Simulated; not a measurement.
# GaP (F-43m): V_Ga, q = −1, part 2 of 2

One charge state (−1) of a vacancy in GaP (F-43m), run in a cell of 54 host atoms with 1 Ga taken out.

Plane-wave PAW DFT, r2SCAN and HSE06; relaxation and single points of a defect supercell at fixed charge in a uniform background.

So far: Starting point; Geometry, r2SCAN.

## Step 3: Single point on the relaxed structure

Level of this step: plane-wave PAW DFT, r2SCAN; single point of a supercell at fixed charge in a uniform background; PAW set soft_1.

This run also reports how far each state near the gap is spread.

File qm1.semi/input.yaml:

```yaml
crystal:
  checkpoint: "../qm1.relax_smeared.run"
  host: checkpoint
total_charge: -1
basis:
  ecutwfc: 500
  xc_grid: 2
hamiltonian:
  xc: r2scan
  pseudopotentials: { kind: paw, paw: { folder: soft_1 } }
kpoints:
  mp_grid: { grid: [2, 2, 2], shift: [0.5, 0.5, 0.5] }
scf:
  occupations: { method: fermi_dirac, width: 0.01 }
  max_iter: 60
output:
  forces: true
  charged_corrections:
    epsilon: 10.68
    static_epsilon: 12.72
    defect_position: [0.666667, 0.333333, 0.666667]
  eigenvalues: true
  eigenstates: { localisation: true }
checkpoint:
  read: "../qm1.relax_smeared.run"
  write: "../qm1.semi.run"
  compress: false
  write_wavefunctions: false
  write_every: 100000
```

Launch:

```console
> dft run input.yaml --threads 32 --pin off --max-ram 84787MiB --backend cuda --events-out ev --progress --plain --runs-dir out --max-vram 78GiB
```

Numbers of over 12 decimals in the logs are rounded to 6 here.

What it wrote:

```text
[...]
crystal.checkpoint: the structure is that of <dir>, a `relax` run, at its step 6: its result, under r2scan at a charge of -1 e; 53 atoms read, 0 with a starting moment; crystal.structure_sha256 for this input is
[...]
device memory: the entry about to start is reckoned to put 14.4 GiB on a device that reports 117.0 GiB free (of which the cap on the GPU budget leaves the run 78.0 GiB)
GPU FFT provider: cuFFT
GPU libraries: cuBLAS 13.8.1, cuFFT 12.4.0, cuSOLVER 12.3.2
GPU matrix products: emulated (plane waves: as basis.precision tells), large ones in fixed point in workspaces of 1.00 GiB
Crystal: 53 atoms, lattice volume = 1093.658 Å³
Basis set: ecut = 500 eV, 27725 PW (Γ), exchange–correlation on 180×180×180 points (8 copies of the dense FFT grid, shifted against one another)
Bands: 290, of which v1, the nominal top of the filled ones, is band 237 counted from 1 (236 counted from 0)
Symmetry: 1 space group operations
[...]
k-points: 4 of 8 (time reversal used)
[...]
Stability of the state it starts from, as read at its close in the unpolarized treatment: not read negative (Ritz values of 1 − χ₀K, real part plus size of imaginary part, from 1.0 to 1.1, by its mixing steps under no symmetry)
[...]
GPU buffer pool allocated for 729000 grid points (all kernels)
GPU transforms: local potential and band sums: pruned to the plane-wave sphere, on 90×90×90
[...]
SCF iter   1: F=—  HF=-119061.526503 eV  |Δ(HF+E_count)|=         —  Δρ=1.06e-6  dr2=1.38e-8  dr2_τ=1.85e-10  Hψ=2868
[...]
SCF iter   2: F=-119061.526503 eV  HF=-119061.526503 eV  |Δ(HF+E_count)|=   1.09e-8  Δρ=8.09e-7  dr2=1.31e-8  dr2_τ=1.38e-10  Hψ=2298
SCF 1 converged in 2 iterations: F = -119061.526503 eV  dr2 = 1.31e-8
[...]
SCF converged after 2 iterations
Free energy (F): -119061.526503 eV
[...]
Internal energy: -119061.516261 eV  (E = F + TS)
E sigma→0 (E₀):  -119061.521382 eV
Entropy (-TS):   -0.010242 eV (-0.193 meV/atom)
Fermi energy:    6.727579 eV
[...]
--- Forces (eV/Å), atoms counted from 1 ---
  atom   1  Ga     0.00067153     0.00120147    -0.00017501
  atom   2  P      0.00272927     0.00769686     0.00260998
  [... 2 atoms left out ...]
  atom   5  Ga    -0.00014175     0.00529791     0.00752728
  [... 1 atom left out ...]
  [... 47 more lines of this table ...]
  max |Σ_I F_I| component: 5.60e-4 eV/Å
--- Charged-cell corrections in eV (Makov–Payne, q = -1.000 e, ε = 10.680 of the electrons, 12.720 with the ions) ---
[...]
E_corr1          = +0.188986  (monopole, q²α_M/2εL)
  F Makov-Payne    = n/a  (the rows are of the electrons' constant alone; dft place-levels tells what screens the charge)
[...]
--- Band table (eV) ---
[...]
```

Run time: 2.6 s. Hardware: 1 × NVIDIA GB200 with 32 threads of Arm Neoverse V2, shared host; peak memory 2 GiB; 27 s of CPU time.

States next to the filling edge at the first k-point, on the run's own zero (eigenstates.tsv). The participation number counts the atoms that a state is spread over, of 53; bands count from 0.

| spin | band | energy (eV) | occupation | participation | largest share on | share |
| --- | --- | --- | --- | --- | --- | --- |
| both | 230 | 5.704 | 2.00 | 39.2 | P10 | 0.04 |
| both | 231 | 5.900 | 2.00 | 34.4 | P22 | 0.07 |
| both | 232 | 5.902 | 2.00 | 34.5 | P22 | 0.07 |
| both | 233 | 6.275 | 2.00 | 29.6 | P24 | 0.09 |
| both | 234 | 6.278 | 2.00 | 29.6 | P28 | 0.09 |
| both | 235 | 6.473 | 2.00 | 5.4 | P22 | 0.40 |
| both | 236 | 6.852 | 0.00 | 10.0 | P24 | 0.25 |
| both | 237 | 6.858 | 0.00 | 9.9 | P28 | 0.25 |
| both | 238 | 8.734 | 0.00 | 47.8 | Ga21 | 0.03 |
| both | 239 | 8.802 | 0.00 | 51.6 | Ga15 | 0.03 |
| both | 240 | 8.807 | 0.00 | 51.5 | Ga1 | 0.03 |

## Step 4: Levels and charges at this geometry, HSE06

Exact exchange opens the gap and lessens the self-interaction that spreads bound carriers; this run is a single point, since a relaxation would cost many times more. This run also reports how far each state near the gap is spread.

qm1.hybm/input.yaml, as its differences from qm1.semi/input.yaml of step 3:

```diff
@@ -5,6 +5,6 @@
 basis:
-  ecutwfc: 500
+  ecutwfc: 420
   xc_grid: 2
 hamiltonian:
-  xc: r2scan
+  xc: hse06
   pseudopotentials: { kind: paw, paw: { folder: soft_1 } }
@@ -24,4 +24,3 @@
 checkpoint:
-  read: "../qm1.relax_smeared.run"
-  write: "../qm1.semi.run"
+  write: "../qm1.hybm.run"
   compress: false
```

What it wrote:

```text
[...]
Crystal: 53 atoms, lattice volume = 1093.658 Å³
Basis set: ecut = 420 eV, 21331 PW (Γ), exchange–correlation on 160×160×160 points (8 copies of the dense FFT grid, shifted against one another)
Bands: 290, of which v1, the nominal top of the filled ones, is band 237 counted from 1 (236 counted from 0)
Symmetry: 1 space group operations
[...]
k-points: 4 of 8 (time reversal used)
[...]
SCF iter   1: F=—  HF=-118775.754311 eV  |Δ(HF+E_count)|=         —  Δρ=4.02e-2  dr2=1.68e1  Hψ=3395
[...]
SCF iter   2: F=—  HF=-118773.956392 eV  |Δ(HF+E_count)|=    1.80e0  Δρ=2.32e-2  dr2=3.15e0  Hψ=3379
[...]
SCF iter  13: F=-118774.036991 eV  HF=-118774.036991 eV  |Δ(HF+E_count)|=   1.32e-9  Δρ=1.62e-7  dr2=6.07e-10 sched 1.00e-12)  Hψ=2446
SCF 1 converged in 13 iterations: F = -118774.036991 eV  dr2 = 6.07e-10
[...]
hybrid outer 2: dexx = +3.071e-5 eV, tail = 6.52e-7 eV, Δε = 2.78e-3 eV (about 8.37e-5 eV left of the loop's levels), ΔF = 4.43e-3 eV/Å (tail 9.11e-4)
hybrid SCF converged: 2 outer / 26 inner (+13 warm-up), last move |dexx| = 3.07e-5 eV, tail = 6.52e-7 eV
Stability not checked: this state was not tested for a lower state beside it, because the functional holds exact exchange (a hybrid, or Hartree-Fock), whose exchange loop this test does not read (fock_operator; see scf.lower_state_search)
Free energy (F): -118801.208725 eV
[...]
Internal energy: -118801.200509 eV  (E = F + TS)
E sigma→0 (E₀):  -118801.204617 eV
Entropy (-TS):   -0.008216 eV (-0.155 meV/atom)
Fermi energy:    6.619344 eV
[...]
--- Forces (eV/Å), atoms counted from 1 ---
  atom   1  Ga     0.00606741     0.00889097     0.00547481
  atom   2  P      0.00251490     0.01901526    -0.00132985
  [... 2 atoms left out ...]
  atom   5  Ga    -0.00277118     0.00618437    -0.06150132
  [... 1 atom left out ...]
  [... 47 more lines of this table ...]
  max |Σ_I F_I| component: 4.49e-4 eV/Å
[...]
E_corr1          = +0.188986  (monopole, q²α_M/2εL)
[...]
--- Band table (eV) ---
[...]
```

The job ended after 22 s (1 × NVIDIA GB200 with 32 threads; peak memory 3.8 GiB).

Under HSE06 at a 2×2×2 shifted mesh the largest force component on this structure is 0.08 eV/Å.

From the caveats of place-levels on the HSE06 run of this state at a 2×2×2 shifted mesh, each cut to its opening words:

- charge −1: how wide its charge is, is not read beside other atoms or cores, and a band state would take no correction
- charge −1: its alignment with the host at atomic sites is doubtful: the mean over the far sites moves by -0.0675 eV from their farther parts to their nearer, more than [...]
- charge −1: flagged: filled band counts differ across k points

## Step 5: Results

```json
{
 "charge": "−1",
 "total moment": "none, the run has no spin polarisation",
 "energy over the lowest state of this charge, uncorrected": "0.27 eV",
 "energy gained in the first finished relaxation of this state as set up": "1.02 eV, from the randomly displaced start",
 "largest displacement from the ideal sites (r2SCAN)": "0.23 Å",
 "atoms nearest to the centre (r2SCAN)": "P 2.12, P 2.25, P 2.26, P 2.27, Ga 3.77, Ga 3.77, Ga 3.77, Ga 3.78, Ga 3.78, Ga 3.79, Ga 3.80, Ga 3.81, Ga 3.81, Ga 3.81 Å",
 "correction by place-levels, image charge and alignment (HSE06)": "0.46 eV",
 "states at the filling edge (r2SCAN, 2×2×2 shifted mesh)": "filled in part",
 "states at the filling edge (HSE06, 2×2×2 shifted mesh)": "filled in part"
}
```

In words: At charge −1 the cell relaxes by 1.02 eV from its start (a figure that depends in part on that start) in its first finished relaxation; after the last one (r2SCAN) atoms stand up to 0.23 Å from the ideal sites. place-levels (HSE06) holds charge −1 at 2 μB (lowest) and 0 μB (0.30 eV over the lowest), and puts (0/−1) at 0.32 eV and (−1/−2) at 0.89 eV above the valence top, with a gap of 2.29 eV. Another run of this charge, with another spin or start, lies 0.27 eV lower under HSE06 at a 2×2×2 shifted mesh, so this is not the ground state. The energy fell by 1.023 eV from the randomly displaced start; against the sites as typed, P22 ends farthest off, by 0.23 Å, once the mean shift is taken out. Under r2SCAN at a 2×2×2 shifted mesh, some levels at the filling edge are filled in part, under a smearing of 0.01 eV. Under HSE06 at a 2×2×2 shifted mesh, some levels at the filling edge are filled in part, under a smearing of 0.01 eV. Fixed occupations did not converge here, and a width of 0.01 eV did. Limits (r2SCAN results): r2SCAN makes the gap too small and tends to spread out bound carriers.

[Logs are printed without paths, hosts, clocks, repeated set-up lines and the standing remarks that a program may print on its own settings, such as how far it seeks lower states.]

[Hosts, paths, dates, database ids (printed as entryN), source tags and the programs' standing remarks are cut or masked in the printed files.]

[A defect's name tells the site on which it was built; relaxed atoms can leave that site.]

[For some hosts the program warned that the k-mesh of the response run may be too coarse for force constants and the static dielectric constant; such warnings are not shown here.]
